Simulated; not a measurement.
# The vacancy V_N in AlN (P6_3mc) at charge +1

How does the lattice of AlN (P6_3mc) respond to V_N at charge +1, and which states lie at the filling edge? The model is a cell of 72 host atoms with 1 N taken out.

Program: an electronic-structure code. Level of theory: plane-wave PAW DFT, r2SCAN; relaxation and single points of a defect supercell at fixed charge in a uniform background. Results are calculated unless marked as measured.

### Step 1. The starting structure

The cell holds 71 atoms: 36 Al and 35 N. Its edges and angles: a = 9.320 Å, b = 9.320 Å, c = 9.957 Å, α = 90.0°, β = 90.0°, γ = 120.0°. It derives from AlN (space group P6_3mc). Nearest the centre at fractional (0.556, 0.444, 0.440): Al26 at 1.89 Å, Al57 at 1.89 Å, Al34 at 1.89 Å, Al33 at 1.90 Å, N63 at 3.07 Å, N32 at 3.07 Å, N28 at 3.07 Å, N59 at 3.07 Å. The cell carries charge +1.

Coordinates:

```xyz
71
Lattice="9.3201 0.0000 0.0000 -4.6600 8.0714 0.0000 0.0000 0.0000 9.9571" Properties=species:S:1:pos:R:3 pbc="T T T"
Al    1.5533    0.8968    2.4853
Al    0.0000    1.7937    4.9746
N     1.5533    0.8968    4.3851
N     0.0000    1.7937    1.8958
Al    1.5533    0.8968    7.4639
Al    0.0000    1.7937    9.9532
N     1.5533    0.8968    9.3637
N     0.0000    1.7937    6.8744
Al    0.0000    3.5873    2.4853
Al   -1.5533    4.4841    4.9746
N     0.0000    3.5873    4.3851
N    -1.5533    4.4841    1.8958
Al    0.0000    3.5873    7.4639
Al   -1.5533    4.4841    9.9532
N     0.0000    3.5873    9.3637
N    -1.5533    4.4841    6.8744
Al   -1.5533    6.2778    2.4853
Al   -3.1067    7.1746    4.9746
N    -1.5533    6.2778    4.3851
N    -3.1067    7.1746    1.8958
Al   -1.5533    6.2778    7.4639
Al   -3.1067    7.1746    9.9532
N    -1.5533    6.2778    9.3637
N    -3.1067    7.1746    6.8744
Al    4.6600    0.8968    2.4853
Al    3.1067    1.7937    4.9746
N     4.6600    0.8968    4.3851
N     3.1067    1.7937    1.8958
Al    4.6600    0.8968    7.4639
Al    3.1067    1.7937    9.9532
N     4.6600    0.8968    9.3637
N     3.1067    1.7937    6.8744
Al    3.1067    3.5873    2.4853
Al    1.5533    4.4841    4.9746
N     1.5533    4.4841    1.8958
Al    3.1067    3.5873    7.4639
Al    1.5533    4.4841    9.9532
N     3.1067    3.5873    9.3637
N     1.5533    4.4841    6.8744
Al    1.5533    6.2778    2.4853
Al    0.0000    7.1746    4.9746
N     1.5533    6.2778    4.3851
N     0.0000    7.1746    1.8958
Al    1.5533    6.2778    7.4639
Al    0.0000    7.1746    9.9532
N     1.5533    6.2778    9.3637
N     0.0000    7.1746    6.8744
Al    7.7667    0.8968    2.4853
Al    6.2134    1.7937    4.9746
N     7.7667    0.8968    4.3851
N     6.2134    1.7937    1.8958
Al    7.7667    0.8968    7.4639
Al    6.2134    1.7937    9.9532
N     7.7667    0.8968    9.3637
N     6.2134    1.7937    6.8744
Al    6.2134    3.5873    2.4853
Al    4.6600    4.4841    4.9746
N     6.2134    3.5873    4.3851
N     4.6600    4.4841    1.8958
Al    6.2134    3.5873    7.4639
Al    4.6600    4.4841    9.9532
N     6.2134    3.5873    9.3637
N     4.6600    4.4841    6.8744
Al    4.6600    6.2778    2.4853
Al    3.1067    7.1746    4.9746
N     4.6600    6.2778    4.3851
N     3.1067    7.1746    1.8958
Al    4.6600    6.2778    7.4639
Al    3.1067    7.1746    9.9532
N     4.6600    6.2778    9.3637
N     3.1067    7.1746    6.8744
```

Screening for the image-charge correction: ε∞ = (4.48, 4.48, 4.71), ε0 = (8.13, 8.13, 9.66), from a response run on this crystal (DFPT, PBEsol) at that run's own cell.

The cell's shortest repeat is 9.3 Å.

### Step 2. Relaxing the atoms, r2SCAN

Each atom starts 0.05 Å or so off its site in a random direction: a symmetric start keeps its symmetry, and would miss off-centre moves and Jahn–Teller distortions. Forces are taken at one point at (¼, ¼, ¼). The cell holds 1 electron fewer than the neutral one, with a uniform background that keeps it neutral on the whole.

qp1.relax/input.yaml reads:

```yaml
crystal:
  lattice:
    - [9.32008818, 9.0e-08, 0.0]
    - [-4.66004417, 8.07143309, 0.0]
    - [0.0, 0.0, 9.95712071]
  atoms:
    - { symbol: Al, position: [0.22222222, 0.11111111, 0.24960226] }
    - { symbol: Al, position: [0.11111111, 0.22222222, 0.49960226] }
    - { symbol: "N", position: [0.22222222, 0.11111111, 0.44039774] }
    - { symbol: "N", position: [0.11111111, 0.22222222, 0.19039774] }
    - { symbol: Al, position: [0.22222222, 0.11111111, 0.74960226] }
    - { symbol: Al, position: [0.11111111, 0.22222222, 0.99960226] }
    - { symbol: "N", position: [0.22222222, 0.11111111, 0.94039774] }
    - { symbol: "N", position: [0.11111111, 0.22222222, 0.69039774] }
    - { symbol: Al, position: [0.22222222, 0.44444444, 0.24960226] }
    - { symbol: Al, position: [0.11111111, 0.55555556, 0.49960226] }
    - { symbol: "N", position: [0.22222222, 0.44444444, 0.44039774] }
    - { symbol: "N", position: [0.11111111, 0.55555556, 0.19039774] }
    - { symbol: Al, position: [0.22222222, 0.44444444, 0.74960226] }
    - { symbol: Al, position: [0.11111111, 0.55555556, 0.99960226] }
    - { symbol: "N", position: [0.22222222, 0.44444444, 0.94039774] }
    - { symbol: "N", position: [0.11111111, 0.55555556, 0.69039774] }
    - { symbol: Al, position: [0.22222222, 0.77777778, 0.24960226] }
    - { symbol: Al, position: [0.11111111, 0.88888889, 0.49960226] }
    - { symbol: "N", position: [0.22222222, 0.77777778, 0.44039774] }
    - { symbol: "N", position: [0.11111111, 0.88888889, 0.19039774] }
    - { symbol: Al, position: [0.22222222, 0.77777778, 0.74960226] }
    - { symbol: Al, position: [0.11111111, 0.88888889, 0.99960226] }
    - { symbol: "N", position: [0.22222222, 0.77777778, 0.94039774] }
    - { symbol: "N", position: [0.11111111, 0.88888889, 0.69039774] }
    - { symbol: Al, position: [0.55555556, 0.11111111, 0.24960226] }
    - { symbol: Al, position: [0.44444444, 0.22222222, 0.49960226] }
    - { symbol: "N", position: [0.55555556, 0.11111111, 0.44039774] }
    - { symbol: "N", position: [0.44444444, 0.22222222, 0.19039774] }
    - { symbol: Al, position: [0.55555556, 0.11111111, 0.74960226] }
    - { symbol: Al, position: [0.44444444, 0.22222222, 0.99960226] }
    - { symbol: "N", position: [0.55555556, 0.11111111, 0.94039774] }
    - { symbol: "N", position: [0.44444444, 0.22222222, 0.69039774] }
    - { symbol: Al, position: [0.55555556, 0.44444444, 0.24960226] }
    - { symbol: Al, position: [0.44444444, 0.55555556, 0.49960226] }
    - { symbol: "N", position: [0.44444444, 0.55555556, 0.19039774] }
    - { symbol: Al, position: [0.55555556, 0.44444444, 0.74960226] }
    - { symbol: Al, position: [0.44444444, 0.55555556, 0.99960226] }
    - { symbol: "N", position: [0.55555556, 0.44444444, 0.94039774] }
    - { symbol: "N", position: [0.44444444, 0.55555556, 0.69039774] }
    - { symbol: Al, position: [0.55555556, 0.77777778, 0.24960226] }
    - { symbol: Al, position: [0.44444444, 0.88888889, 0.49960226] }
    - { symbol: "N", position: [0.55555556, 0.77777778, 0.44039774] }
    - { symbol: "N", position: [0.44444444, 0.88888889, 0.19039774] }
    - { symbol: Al, position: [0.55555556, 0.77777778, 0.74960226] }
    - { symbol: Al, position: [0.44444444, 0.88888889, 0.99960226] }
    - { symbol: "N", position: [0.55555556, 0.77777778, 0.94039774] }
    - { symbol: "N", position: [0.44444444, 0.88888889, 0.69039774] }
    - { symbol: Al, position: [0.88888889, 0.11111111, 0.24960226] }
    - { symbol: Al, position: [0.77777778, 0.22222222, 0.49960226] }
    - { symbol: "N", position: [0.88888889, 0.11111111, 0.44039774] }
    - { symbol: "N", position: [0.77777778, 0.22222222, 0.19039774] }
    - { symbol: Al, position: [0.88888889, 0.11111111, 0.74960226] }
    - { symbol: Al, position: [0.77777778, 0.22222222, 0.99960226] }
    - { symbol: "N", position: [0.88888889, 0.11111111, 0.94039774] }
    - { symbol: "N", position: [0.77777778, 0.22222222, 0.69039774] }
    - { symbol: Al, position: [0.88888889, 0.44444444, 0.24960226] }
    - { symbol: Al, position: [0.77777778, 0.55555556, 0.49960226] }
    - { symbol: "N", position: [0.88888889, 0.44444444, 0.44039774] }
    - { symbol: "N", position: [0.77777778, 0.55555556, 0.19039774] }
    - { symbol: Al, position: [0.88888889, 0.44444444, 0.74960226] }
    - { symbol: Al, position: [0.77777778, 0.55555556, 0.99960226] }
    - { symbol: "N", position: [0.88888889, 0.44444444, 0.94039774] }
    - { symbol: "N", position: [0.77777778, 0.55555556, 0.69039774] }
    - { symbol: Al, position: [0.88888889, 0.77777778, 0.24960226] }
    - { symbol: Al, position: [0.77777778, 0.88888889, 0.49960226] }
    - { symbol: "N", position: [0.88888889, 0.77777778, 0.44039774] }
    - { symbol: "N", position: [0.77777778, 0.88888889, 0.19039774] }
    - { symbol: Al, position: [0.88888889, 0.77777778, 0.74960226] }
    - { symbol: Al, position: [0.77777778, 0.88888889, 0.99960226] }
    - { symbol: "N", position: [0.88888889, 0.77777778, 0.94039774] }
    - { symbol: "N", position: [0.77777778, 0.88888889, 0.69039774] }
  host:
    repeats: [3, 3, 2]
    atoms:
      - { symbol: Al, position: [0.66666667, 0.33333333, 0.49920451] }
      - { symbol: Al, position: [0.33333333, 0.66666667, 0.99920451] }
      - { symbol: "N", position: [0.66666667, 0.33333333, 0.88079549] }
      - { symbol: "N", position: [0.33333333, 0.66666667, 0.38079549] }
total_charge: 1
basis:
  ecutwfc: 500
  xc_grid: 2
hamiltonian:
  xc: r2scan
kpoints:
  mp_grid: { grid: [1, 1, 1], shift: [0.25, 0.25, 0.25] }
scf:
  occupations: { method: fixed }
  max_iter: 60
output:
  forces: true
  charged_corrections:
    epsilon: [4.48, 4.48, 4.71]
    static_epsilon: [8.13, 8.13, 9.66]
    defect_position: [0.555556, 0.444444, 0.440398]
relax:
  f_tol: 0.02
  max_steps: 80
  random_displacement: { amplitude: 0.05, seed: 6718 }
checkpoint:
  write: "../qp1.relax.run"
  compress: false
  write_wavefunctions: true
  write_every: 100000
```

Launch:

```sh
$ dft run input.yaml --threads 4 --pin off --max-ram 7536MiB --backend cpu --events-out ev --progress --plain --runs-dir out
```

Numbers of over 12 decimals in the logs are rounded to 6 here.

Output:

```text
[... repeated set-up lines and file paths are left out, and long positions are rounded to six places ...]
Engine: dft, aarch64-unknown-linux-gnu
Pseudopotentials: kind: paw
Pseudopotential: Al, paw, valence charge 3, recommended cutoff 500 eV (meta_gga), Al.paw
Pseudopotential: N, paw, valence charge 5, recommended cutoff 500 eV (meta_gga), N.paw
Functional definition: r2SCAN
  parameter k0 = 0.174
  parameter k1 = 0.065
  parameter a1 = 4.9479
  exchange = r2scan_x(k0 = k0, k1 = k1, a1 = a1)
  correlation = r2scan_c
Crystal: 71 atoms, lattice volume = 749.039 Å³
Basis set: ecut = 500 eV, 18913 PW (Γ), exchange–correlation on 144×144×150 points (8 copies of the dense FFT grid, shifted against one another)
Bands: 212, of which v1, the nominal top of the filled ones, is band 141 counted from 1 (140 counted from 0)
Symmetry: 1 space group operations
k-points: 1
Non-local potential: Al, projectors of the file, l = 0: 2, l = 1: 2, l = 2: 1
Non-local potential: N, projectors of the file, l = 0: 2, l = 1: 2, l = 2: 1
PAW form: soft (Blöchl's): semilocal exchange-correlation on the pseudo side does not see the compensation charge
PAW frozen core: Al, regenerated for the run's functional (the file was generated under x = pbe(κ = 0.804, μ = 0.219515), c = pbe(β = 0.066725))
PAW frozen core: N, regenerated for the run's functional (the file was generated under x = pbe(κ = 0.804, μ = 0.219515), c = pbe(β = 0.066725))
PAW one-centre angular grid: Al, 302 points (default); XC on 160 Gauss nodes
PAW one-centre angular grid: N, 302 points (default); XC on 160 Gauss nodes
Initial density: superposition of atomic densities (neutral atoms scaled as one to the charged cell's electrons: chi_scale 0, normalization atom), corrected by the library's trained network
Initial wavefunctions: pseudopotential atomic-orbital guess
Functional: x = r2scan, c = r2scan; τ floored in thin density (d = 2e-4 eV/Å³)
SCF iter   1: F=—  HF=-33041.284288 eV  |F-HF|=—  |Δ(HF+E_count)|=         —  Δρ=9.92e-3  dr2=1.52e0  dr2_τ=5.66e0  ethr=1.77e-3  ⟨swp⟩=4.0  Hψ=726  notcnv=0  defer=68
preconditioner: auto → Resta (q_TF=auto, 2.318 Å⁻¹)  ε∞=3.6  [insulator: Δε(μ)=3.935 eV  Ē_g=14.154 eV  n_scr=144 (ndim 8)  ℏωp=22.8 eV  f_vac=0.000  ε∞_Penn≈3.6]
SCF iter   2: F=—  HF=-33043.399538 eV  |F-HF|=—  |Δ(HF+E_count)|=    2.12e0  Δρ=5.64e-3  dr2=3.25e-1  dr2_τ=1.13e-2  ethr=5.40e-4  ⟨swp⟩=3.0  Hψ=363  notcnv=0  defer=69
SCF iter   3: F=—  HF=-33043.328777 eV  |F-HF|=—  |Δ(HF+E_count)|=   7.08e-2  Δρ=1.42e-3  dr2=1.40e-2  dr2_τ=1.48e-3  ethr=1.15e-4  ⟨swp⟩=3.0  Hψ=257  notcnv=0  defer=69
SCF iter   4: F=—  HF=-33043.328206 eV  |F-HF|=—  |Δ(HF+E_count)|=   5.70e-4  Δρ=4.57e-4  dr2=1.61e-3  dr2_τ=2.06e-4  ethr=4.96e-6  ⟨swp⟩=3.0  Hψ=330  notcnv=0  defer=69
SCF iter   5: F=—  HF=-33043.327715 eV  |F-HF|=—  |Δ(HF+E_count)|=   4.91e-4  Δρ=1.89e-4  dr2=2.50e-4  dr2_τ=4.47e-5  ethr=5.72e-7  ⟨swp⟩=2.0  Hψ=290  notcnv=0  defer=69
SCF iter   6: F=—  HF=-33043.327748 eV  |F-HF|=—  |Δ(HF+E_count)|=   3.27e-5  Δρ=4.01e-5  dr2=1.13e-5  dr2_τ=4.62e-7  ethr=8.85e-8  ⟨swp⟩=2.0  Hψ=286  notcnv=0  defer=69
SCF iter   7: F=-33043.327755 eV  HF=-33043.327756 eV  |F-HF|=8.89e-7  |Δ(HF+E_count)|=   8.34e-6  Δρ=1.59e-5  dr2=1.96e-6  dr2_τ=2.51e-7  ethr=3.55e-9  ⟨swp⟩=3.0  Hψ=498  notcnv=0
SCF 1 converged in 7 iterations: F = -33043.327755 eV  dr2 = 1.96e-6
  greatest PAW one-centre occupation: 0.798 electrons in one spin orbital (limit 2), on the N atom at site 27 (counted from 0), in its partial waves of l = 0
relax step   1: F+E_penalty+E_count = -33043.32775527 eV  Δ(F+E_penalty+E_count) = +0.000e0 eV  max|allowed force component| = 1.925e0 eV/Å  Δτ_max = 0.0000 Å  (7 SCF iters, dr2 threshold 1.00e-5 eV, accepted)
[... the SCF cycles and remarks between the steps are left out from here to the last step ...]
relax step   2: F+E_penalty+E_count = -33044.99002869 eV  Δ(F+E_penalty+E_count) = -1.662e0 eV  max|allowed force component| = 1.133e0 eV/Å  Δτ_max = 0.1038 Å  (6 SCF iters, dr2 threshold 1.00e-4 eV, accepted)
relax step   3: F+E_penalty+E_count = -33045.62807720 eV  Δ(F+E_penalty+E_count) = -6.380e-1 eV  max|allowed force component| = 7.149e-2 eV/Å  Δτ_max = 0.0452 Å  (5 SCF iters, dr2 threshold 8.03e-5 eV, accepted)
relax step   4: F+E_penalty+E_count = -33045.63116465 eV  Δ(F+E_penalty+E_count) = -3.087e-3 eV  max|allowed force component| = 4.997e-2 eV/Å  Δτ_max = 0.0121 Å  (6 SCF iters, accepted)
SCF iter   1: F=—  HF=-33045.632123 eV  |F-HF|=—  |Δ(HF+E_count)|=         —  Δρ=1.70e-4  dr2=3.36e-4  dr2_τ=6.43e-4  ethr=1.60e-6  ⟨swp⟩=5.0  Hψ=413  notcnv=0  defer=69
SCF iter   2: F=—  HF=-33045.632038 eV  |F-HF|=—  |Δ(HF+E_count)|=   8.54e-5  Δρ=9.46e-5  dr2=9.09e-5  dr2_τ=1.82e-6  ethr=1.19e-7  ⟨swp⟩=3.0  Hψ=326  notcnv=0  defer=66
SCF iter   3: F=—  HF=-33045.631474 eV  |F-HF|=—  |Δ(HF+E_count)|=   5.63e-4  Δρ=3.23e-5  dr2=7.10e-6  dr2_τ=1.46e-6  ethr=3.22e-8  ⟨swp⟩=2.0  Hψ=251  notcnv=0  defer=66
SCF iter   4: F=—  HF=-33045.631474 eV  |F-HF|=—  |Δ(HF+E_count)|=   5.58e-7  Δρ=9.64e-6  dr2=6.01e-7  dr2_τ=6.40e-8  ethr=2.52e-9  ⟨swp⟩=2.0  Hψ=285  notcnv=0  defer=66
SCF iter   5: F=-33045.631474 eV  HF=-33045.631474 eV  |F-HF|=2.96e-9  |Δ(HF+E_count)|=   1.60e-7  Δρ=2.06e-6  dr2=3.45e-8  dr2_τ=4.10e-9  ethr=3.55e-11  ⟨swp⟩=4.0  Hψ=574  notcnv=0
SCF 5 converged in 5 iterations: F = -33045.631474 eV  dr2 = 3.45e-8
relax step   5: F+E_penalty+E_count = -33045.63147392 eV  Δ(F+E_penalty+E_count) = -3.093e-4 eV  max|allowed force component| = 1.264e-2 eV/Å  Δτ_max = 0.0062 Å  (5 SCF iters, accepted)
NSCF: frozen V_eff on 1 k-points
the band table was solved once a step of the walk had ended and its energy, with any forces and stress, was formed, with the checks that follow a solve (1199 applications of the Hamiltonian). They found nothing against the state; [...]
iter 1 solved again at ethr=1.22e-11 eV; its pass at ethr=3.10e-3 eV (dr2=3.43e-8 eV) is discarded
SCF iter   1: F=—  HF=-33045.631474 eV  |F-HF|=—  |Δ(HF+E_count)|=         —  Δρ=2.06e-6  dr2=3.45e-8  dr2_τ=4.09e-9  ethr=1.22e-11  ⟨swp⟩=1.0  Hψ=589  notcnv=0
SCF iter   2: F=-33045.631474 eV  HF=-33045.631474 eV  |F-HF|=5.17e-9  |Δ(HF+E_count)|=   5.94e-9  Δρ=1.15e-6  dr2=1.06e-8  dr2_τ=4.83e-10  ethr=1.22e-11  ⟨swp⟩=3.0  Hψ=463  notcnv=0
SCF 6 converged in 2 iterations: F = -33045.631474 eV  dr2 = 1.06e-8
NSCF: frozen V_eff on 1 k-points
the band table was solved once a step of the walk had ended and its energy, with any forces and stress, was formed, with the checks that follow a solve (771 applications of the Hamiltonian). They found nothing against the state; [...]
SCF converged after 2 iterations
Free energy (F): -33045.631474 eV
Harris-Foulkes:  -33045.631474 eV  (|F-HF|=5.17e-9)
Internal energy: -33045.631474 eV  (E = F + TS)
E sigma→0 (E₀):  -33045.631474 eV
Fermi energy:    7.285363 eV
--- Per-component energies (eV) ---
  E_band       = 382.950318
  E_kinetic    = 5625.544833
  E_local      = -8111.187568  (includes V_loc(G=0)·N_el)
  E_nonlocal   = 1907.272028
  E_hartree    = 2874.889782
  E_xc         = -3486.793622
  E_vxc        = -4188.158378  (∫ρ·V_xc dr)
  E_paw        = -21557.675957  (= ΣΔE_a)
  E_vpaw       = -824.875677  (= ΣTr[D̂ρ^β])
  E_aug_tail   = 0.000660  (compensation charges beyond the density's cutoff)
  E_vtau       = 224.574691  (kinetic-family band-sum trace: ∫τ·v_τ [+ j·A + Jᵃ·Aᵃ] dr)
  E_ewald      = -10294.482980
  E_core_change = -3.198650  (= ΣΔE_core)
  E_smearing   = -0.000000  (= −TS)
  E_closure    = 0.000000  (closes the sum)
  E_deformation_potential = 17.095867  (in the stress; not in F)
  Σ components = -33045.631474   (vs F -33045.631474, Δ=0.00e0)
--- Forces (eV/Å), atoms counted from 1 ---
  atom   1  Al    -0.00260169     0.00225150     0.00932770
  atom   2  Al     0.00462674    -0.00046486    -0.00715580
  [... 23 atoms left out ...]
  atom  26  Al     0.00196846     0.00930180     0.00307766
  [... 1 atom left out ...]
  atom  28  N      0.00334620    -0.00291026    -0.01298751
  [... 3 atoms left out ...]
  atom  32  N      0.00337987    -0.00469075     0.01092763
  atom  33  Al    -0.00466891    -0.00168220     0.00184472
  atom  34  Al     0.00716447    -0.00694539     0.00424090
  atom  35  N      0.00165424     0.00367090    -0.01139347
  [... 3 atoms left out ...]
  atom  39  N     -0.00027209     0.00263789     0.00808397
  [... 17 atoms left out ...]
  atom  57  Al    -0.00797970    -0.00372229    -0.00428469
  [... 1 atom left out ...]
  atom  59  N      0.00974325     0.00479012    -0.00889505
  [... 3 atoms left out ...]
  atom  63  N      0.00726543     0.00151104     0.00937506
  [... 8 atoms left out ...]
  max |Σ_I F_I| component: 2.50e-2 eV/Å
--- Charged-cell corrections in eV (Makov–Payne, q = +1.000 e, ε = [8.130, 8.130, 9.660]) ---
  F (periodic)     = -33045.631474  (uncorrected; the corrections below are reported, never added to it)
  E_corr1          = +0.263119  (monopole, q²α_M/2ε̄L, of the cell on which ε is isotropic)
  F Makov-Payne    = -33045.368355  (F + E_corr1; no measured alignment; for a localised charge, not one spread in a band: unchecked)
  no potential alignment in this run, which stands beside a crystal: run the host's input off dft write-host-input, and read the two finished runs by dft place-levels (neither reads a slab, a wire or a sheet, whose cell leaves a vacuum)
--- Band table (eV) ---
  k-point 0: bands = ["-8.8024", "-8.4956", "-8.4848", "-8.3544", [... 204 left out ...] "17.6282", "17.6514", "17.6735", "17.6973"]
--- Relaxed structure (5 steps of the walk, 5 accepted, 0 SCFs on fresh bases) ---
  F+E_penalty+E_count = -33045.63147392 eV   max|allowed force component| = 1.264e-2 eV/Å
  atoms:
    - { symbol: Al, position: [0.220870, 0.111359, 0.249673] }
    - { symbol: Al, position: [0.110252, 0.222278, 0.500753] }
    [... 23 atoms left out ...]
    - { symbol: Al, position: [0.441250, 0.216979, 0.501081] }
    [... 1 atom left out ...]
    - { symbol: N, position: [0.444451, 0.222982, 0.192520] }
    [... 3 atoms left out ...]
    - { symbol: N, position: [0.444962, 0.224062, 0.689486] }
    - { symbol: Al, position: [0.555359, 0.445242, 0.241602] }
    - { symbol: Al, position: [0.441471, 0.559208, 0.501306] }
    - { symbol: N, position: [0.444440, 0.556096, 0.192156] }
    [... 3 atoms left out ...]
    - { symbol: N, position: [0.444961, 0.555666, 0.689739] }
    [... 17 atoms left out ...]
    - { symbol: Al, position: [0.783681, 0.559391, 0.501154] }
    [... 1 atom left out ...]
    - { symbol: N, position: [0.777577, 0.556150, 0.192522] }
    [... 3 atoms left out ...]
    - { symbol: N, position: [0.776577, 0.555640, 0.689562] }
    [... 8 atoms left out ...]
```

Run time: 68 s. Hardware: 4 threads of Arm Neoverse V1, shared host; peak memory 1.6 GiB; 4.3 min of CPU time.

Relaxation path:

```csv
step,energy less that of the first step (eV),largest force component (eV/Å)
1,0.0000,1.9251
2,-1.6623,1.1333
3,-2.3003,0.0715
4,-2.3034,0.0500
5,-2.3037,0.0126
```

The atoms that moved most (Å, from the sites as typed, ahead of the random displacement, the mean shift of all atoms taken out):

```csv
atom,dx,dy,dz,length
Al33,-0.001,0.000,-0.083,0.083
Al57,0.042,0.025,0.012,0.050
Al26,-0.001,-0.048,0.011,0.050
Al34,-0.040,0.023,0.014,0.048
N59,0.000,-0.001,0.018,0.018
N28,0.001,0.000,0.018,0.018
N32,0.001,0.009,-0.012,0.015
N63,-0.007,-0.005,-0.012,0.015
```

The largest force component ends at 0.0126 eV/Å, within the tolerance of 0.02 eV/Å. The energy fell by 2.30 eV, counted from the randomly displaced start.

The atoms nearest to the centre after the run:

```csv
atom,distance (Å)
Al26,1.933
Al57,1.938
Al34,1.944
Al33,1.979
N28,3.047
N59,3.050
N32,3.052
N63,3.056
N35,3.057
N39,3.061
N27,3.090
Al36,3.093
N58,3.093
N3,3.098
N66,3.104
N11,3.104
```

(Part 1 of 2 ends here.)

[Logs are printed without paths, hosts, clocks, repeated set-up lines and the standing remarks that a program may print on its own settings, such as how far it seeks lower states.]

[Hosts, paths, dates, database ids (printed as entryN), source tags and the programs' standing remarks are cut or masked in the printed files.]

[A defect's name tells the site on which it was built; relaxed atoms can leave that site.]

[For some hosts the program warned that the k-mesh of the response run may be too coarse for force constants and the static dielectric constant; such warnings are not shown here.]
